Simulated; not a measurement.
# The substitutional impurity Lu_Sn in SnO2 (P4_2/mnm) at charge −1

How does the lattice of SnO2 (P4_2/mnm) respond to Lu_Sn at charge −1, and which states lie at the filling edge? The model is a cell of 72 host atoms with 1 Sn taken out and 1 Lu put in.

Program: an electronic-structure code. Level of theory: plane-wave PAW DFT, r2SCAN; relaxation and single points of a defect supercell at fixed charge in a uniform background. Results are calculated unless marked as measured.

## 1. Set-up

The cell holds 72 atoms: 23 Sn, 48 O and 1 Lu. Its edges and angles: a = 9.516 Å, b = 9.516 Å, c = 9.602 Å, α = 90.0°, β = 90.0°, γ = 90.0°. It derives from SnO2 (space group P4_2/mnm). Nearest the centre at fractional (0.500, 0.500, 0.667): Lu68 at 0.00 Å, O71 at 2.06 Å, O18 at 2.06 Å, O28 at 2.07 Å, O45 at 2.07 Å, O34 at 2.07 Å, O51 at 2.07 Å, Sn62 at 3.20 Å. The cell carries charge −1.

Screening for the image-charge correction: ε∞ = (4.60, 4.60, 4.91), ε0 = (13.48, 13.48, 10.42), from a response run on this crystal (DFPT, PBEsol) at that run's own cell.

The cell's shortest repeat is 9.5 Å.

## 2. Relaxing the atoms, r2SCAN

Each atom starts 0.05 Å or so off its site in a random direction: a symmetric start keeps its symmetry, and would miss off-centre moves and Jahn–Teller distortions. Forces are taken at one point at (¼, ¼, ¼). The cell holds 1 electron more than the neutral one, with a uniform background that keeps it neutral on the whole.

Contents of qm1.relax/input.yaml:

```yaml
crystal:
  lattice:
    - [9.51550307, 0.0, 0.0]
    - [0.0, 9.51550307, 0.0]
    - [0.0, 0.0, 9.60204439]
  atoms:
    - { symbol: Sn, position: [0.25, 0.25, 0.16666667] }
    - { symbol: Sn, position: [0.0, 0.0, 0.0] }
    - { symbol: O, position: [0.09702862, 0.40297138, 0.16666667] }
    - { symbol: O, position: [0.40297138, 0.09702862, 0.16666667] }
    - { symbol: O, position: [0.15297138, 0.15297138, 0.0] }
    - { symbol: O, position: [0.34702862, 0.34702862, 0.0] }
    - { symbol: Sn, position: [0.25, 0.25, 0.5] }
    - { symbol: Sn, position: [0.0, 0.0, 0.33333333] }
    - { symbol: O, position: [0.09702862, 0.40297138, 0.5] }
    - { symbol: O, position: [0.40297138, 0.09702862, 0.5] }
    - { symbol: O, position: [0.15297138, 0.15297138, 0.33333333] }
    - { symbol: O, position: [0.34702862, 0.34702862, 0.33333333] }
    - { symbol: Sn, position: [0.25, 0.25, 0.83333333] }
    - { symbol: Sn, position: [0.0, 0.0, 0.66666667] }
    - { symbol: O, position: [0.09702862, 0.40297138, 0.83333333] }
    - { symbol: O, position: [0.40297138, 0.09702862, 0.83333333] }
    - { symbol: O, position: [0.15297138, 0.15297138, 0.66666667] }
    - { symbol: O, position: [0.34702862, 0.34702862, 0.66666667] }
    - { symbol: Sn, position: [0.25, 0.75, 0.16666667] }
    - { symbol: Sn, position: [0.0, 0.5, 0.0] }
    - { symbol: O, position: [0.09702862, 0.90297138, 0.16666667] }
    - { symbol: O, position: [0.40297138, 0.59702862, 0.16666667] }
    - { symbol: O, position: [0.15297138, 0.65297138, 0.0] }
    - { symbol: O, position: [0.34702862, 0.84702862, 0.0] }
    - { symbol: Sn, position: [0.25, 0.75, 0.5] }
    - { symbol: Sn, position: [0.0, 0.5, 0.33333333] }
    - { symbol: O, position: [0.09702862, 0.90297138, 0.5] }
    - { symbol: O, position: [0.40297138, 0.59702862, 0.5] }
    - { symbol: O, position: [0.15297138, 0.65297138, 0.33333333] }
    - { symbol: O, position: [0.34702862, 0.84702862, 0.33333333] }
    - { symbol: Sn, position: [0.25, 0.75, 0.83333333] }
    - { symbol: Sn, position: [0.0, 0.5, 0.66666667] }
    - { symbol: O, position: [0.09702862, 0.90297138, 0.83333333] }
    - { symbol: O, position: [0.40297138, 0.59702862, 0.83333333] }
    - { symbol: O, position: [0.15297138, 0.65297138, 0.66666667] }
    - { symbol: O, position: [0.34702862, 0.84702862, 0.66666667] }
    - { symbol: Sn, position: [0.75, 0.25, 0.16666667] }
    - { symbol: Sn, position: [0.5, 0.0, 0.0] }
    - { symbol: O, position: [0.59702862, 0.40297138, 0.16666667] }
    - { symbol: O, position: [0.90297138, 0.09702862, 0.16666667] }
    - { symbol: O, position: [0.65297138, 0.15297138, 0.0] }
    - { symbol: O, position: [0.84702862, 0.34702862, 0.0] }
    - { symbol: Sn, position: [0.75, 0.25, 0.5] }
    - { symbol: Sn, position: [0.5, 0.0, 0.33333333] }
    - { symbol: O, position: [0.59702862, 0.40297138, 0.5] }
    - { symbol: O, position: [0.90297138, 0.09702862, 0.5] }
    - { symbol: O, position: [0.65297138, 0.15297138, 0.33333333] }
    - { symbol: O, position: [0.84702862, 0.34702862, 0.33333333] }
    - { symbol: Sn, position: [0.75, 0.25, 0.83333333] }
    - { symbol: Sn, position: [0.5, 0.0, 0.66666667] }
    - { symbol: O, position: [0.59702862, 0.40297138, 0.83333333] }
    - { symbol: O, position: [0.90297138, 0.09702862, 0.83333333] }
    - { symbol: O, position: [0.65297138, 0.15297138, 0.66666667] }
    - { symbol: O, position: [0.84702862, 0.34702862, 0.66666667] }
    - { symbol: Sn, position: [0.75, 0.75, 0.16666667] }
    - { symbol: Sn, position: [0.5, 0.5, 0.0] }
    - { symbol: O, position: [0.59702862, 0.90297138, 0.16666667] }
    - { symbol: O, position: [0.90297138, 0.59702862, 0.16666667] }
    - { symbol: O, position: [0.65297138, 0.65297138, 0.0] }
    - { symbol: O, position: [0.84702862, 0.84702862, 0.0] }
    - { symbol: Sn, position: [0.75, 0.75, 0.5] }
    - { symbol: Sn, position: [0.5, 0.5, 0.33333333] }
    - { symbol: O, position: [0.59702862, 0.90297138, 0.5] }
    - { symbol: O, position: [0.90297138, 0.59702862, 0.5] }
    - { symbol: O, position: [0.65297138, 0.65297138, 0.33333333] }
    - { symbol: O, position: [0.84702862, 0.84702862, 0.33333333] }
    - { symbol: Sn, position: [0.75, 0.75, 0.83333333] }
    - { symbol: Lu, position: [0.5, 0.5, 0.66666667] }
    - { symbol: O, position: [0.59702862, 0.90297138, 0.83333333] }
    - { symbol: O, position: [0.90297138, 0.59702862, 0.83333333] }
    - { symbol: O, position: [0.65297138, 0.65297138, 0.66666667] }
    - { symbol: O, position: [0.84702862, 0.84702862, 0.66666667] }
  host:
    repeats: [2, 2, 3]
    atoms:
      - { symbol: Sn, position: [0.5, 0.5, 0.5] }
      - { symbol: Sn, position: [0.0, 0.0, 0.0] }
      - { symbol: O, position: [0.19405723, 0.80594277, 0.5] }
      - { symbol: O, position: [0.80594277, 0.19405723, 0.5] }
      - { symbol: O, position: [0.30594277, 0.30594277, 0.0] }
      - { symbol: O, position: [0.69405723, 0.69405723, 0.0] }
total_charge: -1
basis:
  ecutwfc: 500
  xc_grid: 2
hamiltonian:
  xc: r2scan
  pseudopotentials: { kind: paw, paw: { folder: soft_1 } }
kpoints:
  mp_grid: { grid: [1, 1, 1], shift: [0.25, 0.25, 0.25] }
scf:
  occupations: { method: fixed }
  max_iter: 100
output:
  forces: true
  charged_corrections:
    epsilon: [4.6, 4.6, 4.91]
    static_epsilon: [13.48, 13.48, 10.42]
    defect_position: [0.5, 0.5, 0.666667]
relax:
  f_tol: 0.02
  max_steps: 80
  random_displacement: { amplitude: 0.05, seed: 6498 }
checkpoint:
  write: "../qm1.relax.run"
  compress: false
  write_wavefunctions: true
  write_every: 100000
```

Command:

```console
dft run input.yaml --threads 4 --pin off --max-ram 15073MiB --backend cpu --events-out ev --progress --plain --runs-dir out
```

Numbers of over 12 decimals in the logs are rounded to 6 here.

The program printed:

```text
[... repeated set-up lines and file paths are left out, and long positions are rounded to six places ...]
Engine: dft, aarch64-unknown-linux-gnu
Pseudopotentials: kind: paw
Pseudopotential: Sn, paw, valence charge 14, recommended cutoff 500 eV (meta_gga), soft_1/Sn.paw
Pseudopotential: O, paw, valence charge 6, recommended cutoff 500 eV (meta_gga), soft_1/O.paw
Pseudopotential: Lu, paw, valence charge 25, recommended cutoff 500 eV (meta_gga), soft_1/Lu.paw
Functional definition: r2SCAN
  parameter k0 = 0.174
  parameter k1 = 0.065
  parameter a1 = 4.9479
  exchange = r2scan_x(k0 = k0, k1 = k1, a1 = a1)
  correlation = r2scan_c
Crystal: 72 atoms, lattice volume = 869.415 Å³
Basis set: ecut = 500 eV, 22119 PW (Γ), exchange–correlation on 144×144×144 points (8 copies of the dense FFT grid, shifted against one another)
Bands: 390, of which v1, the nominal top of the filled ones, is band 318 counted from 1 (317 counted from 0)
Symmetry: 1 space group operations
k-points: 1
Non-local potential: Sn, projectors of the file, l = 0: 2, l = 1: 2, l = 2: 2, l = 3: 1
Non-local potential: O, projectors of the file, l = 0: 2, l = 1: 2, l = 2: 1
Non-local potential: Lu, projectors of the file, l = 0: 3, l = 1: 2, l = 2: 2, l = 3: 3
PAW form: soft (Blöchl's): semilocal exchange-correlation on the pseudo side does not see the compensation charge
PAW frozen core: Sn, regenerated for the run's functional (the file was generated under x = pbe(κ = 0.804, μ = 0.219515), c = pbe(β = 0.066725))
PAW frozen core: O, regenerated for the run's functional (the file was generated under x = pbe(κ = 0.804, μ = 0.219515), c = pbe(β = 0.066725))
PAW frozen core: Lu, regenerated for the run's functional (the file was generated under x = pbe(κ = 0.804, μ = 0.219515), c = pbe(β = 0.066725))
PAW one-centre angular grid: Sn, 590 points (default); XC on 160 Gauss nodes
PAW one-centre angular grid: O, 302 points (default); XC on 160 Gauss nodes
PAW one-centre angular grid: Lu, 974 points (default); XC on 160 Gauss nodes
Initial density: superposition of atomic densities (chi_scale 0.1, normalization cell, long waves kept (reshape's long-wave potential 0.38 eV rms))
Initial wavefunctions: pseudopotential atomic-orbital guess
Functional: x = r2scan, c = r2scan; τ floored in thin density (d = 2e-4 eV/Å³)
SCF iter   1: F=—  HF=-180940.424468 eV  |F-HF|=—  |Δ(HF+E_count)|=         —  Δρ=8.56e-2  dr2=7.94e1  dr2_τ=6.74e0  ethr=3.10e-3  ⟨swp⟩=5.0  Hψ=1335  notcnv=0  defer=69
preconditioner: auto → Resta (q_TF=auto, 2.590 Å⁻¹)  ε∞=3.4  [insulator: Δε(μ)=2.426 eV  Ē_g=20.539 eV  n_scr=250 (ndim 8)  ℏωp=31.6 eV  f_vac=0.000  ε∞_Penn≈3.4]
SCF iter   2: F=—  HF=-180927.725307 eV  |F-HF|=—  |Δ(HF+E_count)|=    1.27e1  Δρ=4.11e-2  dr2=1.27e1  dr2_τ=8.13e-1  ethr=3.10e-3  ⟨swp⟩=4.0  Hψ=844  notcnv=0  defer=69
SCF iter   3: F=—  HF=-180928.502004 eV  |F-HF|=—  |Δ(HF+E_count)|=   7.77e-1  Δρ=1.78e-2  dr2=2.28e0  dr2_τ=1.71e-1  ethr=2.00e-3  ⟨swp⟩=5.0  Hψ=909  notcnv=0  defer=68
SCF iter   4: F=—  HF=-180927.186853 eV  |F-HF|=—  |Δ(HF+E_count)|=    1.32e0  Δρ=9.23e-3  dr2=4.14e-1  dr2_τ=4.26e-2  ethr=3.58e-4  ⟨swp⟩=4.0  Hψ=680  notcnv=0  defer=70
SCF iter   5: F=—  HF=-180927.319407 eV  |F-HF|=—  |Δ(HF+E_count)|=   1.33e-1  Δρ=3.18e-3  dr2=4.80e-2  dr2_τ=9.19e-3  ethr=6.51e-5  ⟨swp⟩=3.0  Hψ=754  notcnv=0  defer=70
SCF iter   6: F=—  HF=-180927.320239 eV  |F-HF|=—  |Δ(HF+E_count)|=   8.32e-4  Δρ=1.68e-3  dr2=1.96e-2  dr2_τ=2.64e-3  ethr=7.55e-6  ⟨swp⟩=4.0  Hψ=653  notcnv=0  defer=70
SCF iter   7: F=—  HF=-180927.316706 eV  |F-HF|=—  |Δ(HF+E_count)|=   3.53e-3  Δρ=2.88e-4  dr2=6.99e-4  dr2_τ=7.65e-5  ethr=3.09e-6  ⟨swp⟩=2.0  Hψ=744  notcnv=0  defer=70
SCF iter   8: F=—  HF=-180927.318257 eV  |F-HF|=—  |Δ(HF+E_count)|=   1.55e-3  Δρ=1.70e-4  dr2=1.64e-4  dr2_τ=2.15e-5  ethr=1.10e-7  ⟨swp⟩=3.0  Hψ=646  notcnv=0  defer=70
SCF iter   9: F=—  HF=-180927.318362 eV  |F-HF|=—  |Δ(HF+E_count)|=   1.05e-4  Δρ=9.70e-5  dr2=6.54e-5  dr2_τ=7.23e-6  ethr=2.57e-8  ⟨swp⟩=2.0  Hψ=641  notcnv=0  defer=70
SCF iter  10: F=—  HF=-180927.318356 eV  |F-HF|=—  |Δ(HF+E_count)|=   5.36e-6  Δρ=6.16e-5  dr2=2.48e-5  dr2_τ=3.48e-6  ethr=1.03e-8  ⟨swp⟩=2.0  Hψ=641  notcnv=0  defer=70
SCF iter  11: F=-180927.318351 eV  HF=-180927.318351 eV  |F-HF|=1.83e-7  |Δ(HF+E_count)|=   5.24e-6  Δρ=7.05e-6  dr2=4.35e-7  dr2_τ=4.70e-8  ethr=1.57e-9  ⟨swp⟩=5.0  Hψ=1506  notcnv=0
SCF 1 converged in 11 iterations: F = -180927.318351 eV  dr2 = 4.35e-7
  greatest PAW one-centre occupation: 1.001 electrons in one spin orbital (limit 2), on the Lu atom at site 67 (counted from 0), in its partial waves of l = 1
relax step   1: F+E_penalty+E_count = -180927.31835143 eV  Δ(F+E_penalty+E_count) = +0.000e0 eV  max|allowed force component| = 3.124e0 eV/Å  Δτ_max = 0.0000 Å  (11 SCF iters, dr2 threshold 1.00e-5 eV, accepted)
[... the SCF cycles and remarks between the steps are left out from here to the last step ...]
relax step   2: F+E_penalty+E_count = -180929.55240627 eV  Δ(F+E_penalty+E_count) = -2.234e0 eV  max|allowed force component| = 7.115e-1 eV/Å  Δτ_max = 0.1500 Å  (7 SCF iters, dr2 threshold 1.00e-4 eV, accepted)
relax step   3: F+E_penalty+E_count = -180929.88857910 eV  Δ(F+E_penalty+E_count) = -3.362e-1 eV  max|allowed force component| = 1.067e-1 eV/Å  Δτ_max = 0.0845 Å  (7 SCF iters, dr2 threshold 3.16e-5 eV, accepted)
relax step   4: F+E_penalty+E_count = -180929.89245521 eV  Δ(F+E_penalty+E_count) = -3.876e-3 eV  max|allowed force component| = 9.558e-3 eV/Å  Δτ_max = 0.0101 Å  (6 SCF iters, dr2 threshold 7.11e-7 eV, accepted)
iter 1 solved again at ethr=4.09e-11 eV; its pass at ethr=3.10e-3 eV (dr2=2.60e-7 eV) is discarded
SCF iter   1: F=—  HF=-180929.892455 eV  |F-HF|=—  |Δ(HF+E_count)|=         —  Δρ=6.53e-6  dr2=2.61e-7  dr2_τ=2.93e-8  ethr=4.09e-11  ⟨swp⟩=2.0  Hψ=984  notcnv=0  defer=68
SCF iter   2: F=-180929.892455 eV  HF=-180929.892455 eV  |F-HF|=3.46e-8  |Δ(HF+E_count)|=   3.80e-8  Δρ=2.82e-6  dr2=5.30e-8  dr2_τ=6.74e-9  ethr=1.57e-11  ⟨swp⟩=4.0  Hψ=1649  notcnv=0
SCF 5 converged in 2 iterations: F = -180929.892455 eV  dr2 = 5.30e-8
relax step   5: F+E_penalty+E_count = -180929.89245531 eV  Δ(F+E_penalty+E_count) = -9.238e-8 eV  max|allowed force component| = 9.487e-3 eV/Å  Δτ_max = 0.0000 Å  (2 SCF iters, accepted)
NSCF: frozen V_eff on 1 k-points
the band table was solved once a step of the walk had ended and its energy, with any forces and stress, was formed, with the checks that follow a solve (1676 applications of the Hamiltonian). They found nothing against the state; [...]
iter 1 solved again at ethr=8.35e-12 eV; its pass at ethr=3.10e-3 eV (dr2=5.31e-8 eV) is discarded
SCF iter   1: F=—  HF=-180929.892455 eV  |F-HF|=—  |Δ(HF+E_count)|=         —  Δρ=2.82e-6  dr2=5.31e-8  dr2_τ=6.74e-9  ethr=8.35e-12  ⟨swp⟩=2.0  Hψ=1088  notcnv=0
SCF iter   2: F=-180929.892455 eV  HF=-180929.892455 eV  |F-HF|=1.50e-8  |Δ(HF+E_count)|=   2.54e-8  Δρ=1.71e-6  dr2=2.15e-8  dr2_τ=1.27e-9  ethr=8.34e-12  ⟨swp⟩=4.0  Hψ=1347  notcnv=0
SCF 6 converged in 2 iterations: F = -180929.892455 eV  dr2 = 2.15e-8
NSCF: frozen V_eff on 1 k-points
the band table was solved once a step of the walk had ended and its energy, with any forces and stress, was formed, with the checks that follow a solve (1233 applications of the Hamiltonian). They found nothing against the state; [...]
SCF converged after 2 iterations
Free energy (F): -180929.892455 eV
Harris-Foulkes:  -180929.892455 eV  (|F-HF|=1.50e-8)
Internal energy: -180929.892455 eV  (E = F + TS)
E sigma→0 (E₀):  -180929.892455 eV
Fermi energy:    8.924213 eV
--- Per-component energies (eV) ---
  E_band       = -1809.978015
  E_kinetic    = 12534.402582
  E_local      = -44806.377006  (includes V_loc(G=0)·N_el)
  E_nonlocal   = 6510.044831
  E_hartree    = 20184.398924
  E_xc         = -6261.454112
  E_vxc        = -7135.111765  (∫ρ·V_xc dr)
  E_paw        = -116554.751949  (= ΣΔE_a)
  E_vpaw       = -9727.402376  (= ΣTr[D̂ρ^β])
  E_aug_tail   = 0.014818  (compensation charges beyond the density's cutoff)
  E_vtau       = 445.654452  (kinetic-family band-sum trace: ∫τ·v_τ [+ j·A + Jᵃ·Aᵃ] dr)
  E_ewald      = -52552.222861
  E_core_change = 16.052318  (= ΣΔE_core)
  E_smearing   = -0.000000  (= −TS)
  E_closure    = -0.000000  (closes the sum)
  E_deformation_potential = -17.828161  (in the stress; not in F)
  Σ components = -180929.892455   (vs F -180929.892455, Δ=0.00e0)
--- Forces (eV/Å), atoms counted from 1 ---
  atom   1  Sn     0.00606209     0.00093492     0.00069754
  atom   2  Sn     0.00316884    -0.00090834    -0.00154295
  [... 15 atoms left out ...]
  atom  18  O     -0.00881550    -0.00948195    -0.00104209
  [... 9 atoms left out ...]
  atom  28  O      0.00058489     0.00212589    -0.00004877
  [... 5 atoms left out ...]
  atom  34  O     -0.00171905     0.00052856    -0.00146988
  [... 10 atoms left out ...]
  atom  45  O      0.00148327    -0.00118373    -0.00071165
  [... 5 atoms left out ...]
  atom  51  O      0.00057274    -0.00054912     0.00238399
  [... 1 atom left out ...]
  atom  53  O     -0.00195603    -0.00085171    -0.00019736
  [... 2 atoms left out ...]
  atom  56  Sn    -0.00147447    -0.00093685    -0.00517154
  [... 5 atoms left out ...]
  atom  62  Sn    -0.00265691     0.00152208     0.00366364
  [... 5 atoms left out ...]
  atom  68  Lu    -0.00113967     0.00116452    -0.00007641
  [... 2 atoms left out ...]
  atom  71  O      0.00859171     0.00828472     0.00056867
  [... 1 atom left out ...]
  max |Σ_I F_I| component: 3.90e-4 eV/Å
--- Charged-cell corrections in eV (Makov–Payne, q = -1.000 e, ε = [13.480, 13.480, 10.420]) ---
  F (periodic)     = -180929.892455  (uncorrected; the corrections below are reported, never added to it)
  E_corr1          = +0.171879  (monopole, q²α_M/2ε̄L, of the cell on which ε is isotropic)
  F Makov-Payne    = -180929.720576  (F + E_corr1; no measured alignment; for a localised charge, not one spread in a band: unchecked)
  no potential alignment in this run, which stands beside a crystal: run the host's input off dft write-host-input, and read the two finished runs by dft place-levels (neither reads a slab, a wire or a sheet, whose cell leaves a vacuum)
--- Band table (eV) ---
  k-point 0: bands = ["-44.8966", "-15.3820", "-15.2515", "-15.2467", [... 382 left out ...] "20.9626", "21.0018", "21.0499", "21.1004"]
--- Relaxed structure (5 steps of the walk, 5 accepted, 0 SCFs on fresh bases) ---
  F+E_penalty+E_count = -180929.89245531 eV   max|allowed force component| = 9.487e-3 eV/Å
  atoms:
    - { symbol: Sn, position: [0.250436, 0.250592, 0.166407] }
    - { symbol: Sn, position: [-9.537623145861279e-6, 0.000138, -8.226190931801431e-5] }
    [... 15 atoms left out ...]
    - { symbol: O, position: [0.340043, 0.340201, 0.666414] }
    [... 9 atoms left out ...]
    - { symbol: O, position: [0.399183, 0.600915, 0.489026] }
    [... 5 atoms left out ...]
    - { symbol: O, position: [0.399163, 0.600898, 0.843782] }
    [... 10 atoms left out ...]
    - { symbol: O, position: [0.600865, 0.399356, 0.489064] }
    [... 5 atoms left out ...]
    - { symbol: O, position: [0.600777, 0.399259, 0.843735] }
    [... 1 atom left out ...]
    - { symbol: O, position: [0.652711, 0.153511, 0.666403] }
    [... 2 atoms left out ...]
    - { symbol: Sn, position: [0.500010, 0.500114, 0.000392] }
    [... 5 atoms left out ...]
    - { symbol: Sn, position: [0.500038, 0.500121, 0.332415] }
    [... 5 atoms left out ...]
    - { symbol: Lu, position: [0.500009, 0.500135, 0.666404] }
    [... 2 atoms left out ...]
    - { symbol: O, position: [0.659948, 0.660099, 0.666369] }
    [... 1 atom left out ...]
```

Wall time 3.1 min (4 threads of Arm Neoverse V2, shared host); peak memory 2.8 GiB; 12 min of CPU time.

The steps of the relaxation:

```tsv
step	energy less that of the first step (eV)	largest force component (eV/Å)
1	0.0000	3.1239
2	-2.2341	0.7115
3	-2.5702	0.1067
4	-2.5741	0.0096
5	-2.5741	0.0095
```

The atoms that moved most (Å, from the sites as typed, ahead of the random displacement, the mean shift of all atoms taken out):

```tsv
atom	dx	dy	dz	length
O34	-0.036	0.036	0.103	0.115
O28	-0.036	0.036	-0.103	0.115
O51	0.036	-0.037	0.103	0.115
O45	0.036	-0.036	-0.102	0.114
O71	0.066	0.067	0.000	0.094
O18	-0.066	-0.066	0.000	0.094
O41	0.025	-0.038	0.016	0.049
O29	-0.038	0.026	-0.016	0.048
```

The largest force component ends at 0.0095 eV/Å, within the tolerance of 0.02 eV/Å. The energy fell by 2.57 eV, counted from the randomly displaced start.

Neighbours of Lu68 at the end:

```tsv
atom	distance (Å)
O18	2.152
O71	2.152
O51	2.177
O45	2.177
O28	2.177
O34	2.177
Sn56	3.207
Sn62	3.207
```

(Continued in part 2 of 2.)

[Logs are printed without paths, hosts, clocks, repeated set-up lines and the standing remarks that a program may print on its own settings, such as how far it seeks lower states.]

[Hosts, paths, dates, database ids (printed as entryN), source tags and the programs' standing remarks are cut or masked in the printed files.]

[A defect's name tells the site on which it was built; relaxed atoms can leave that site.]

[For some hosts the program warned that the k-mesh of the response run may be too coarse for force constants and the static dielectric constant; such warnings are not shown here.]
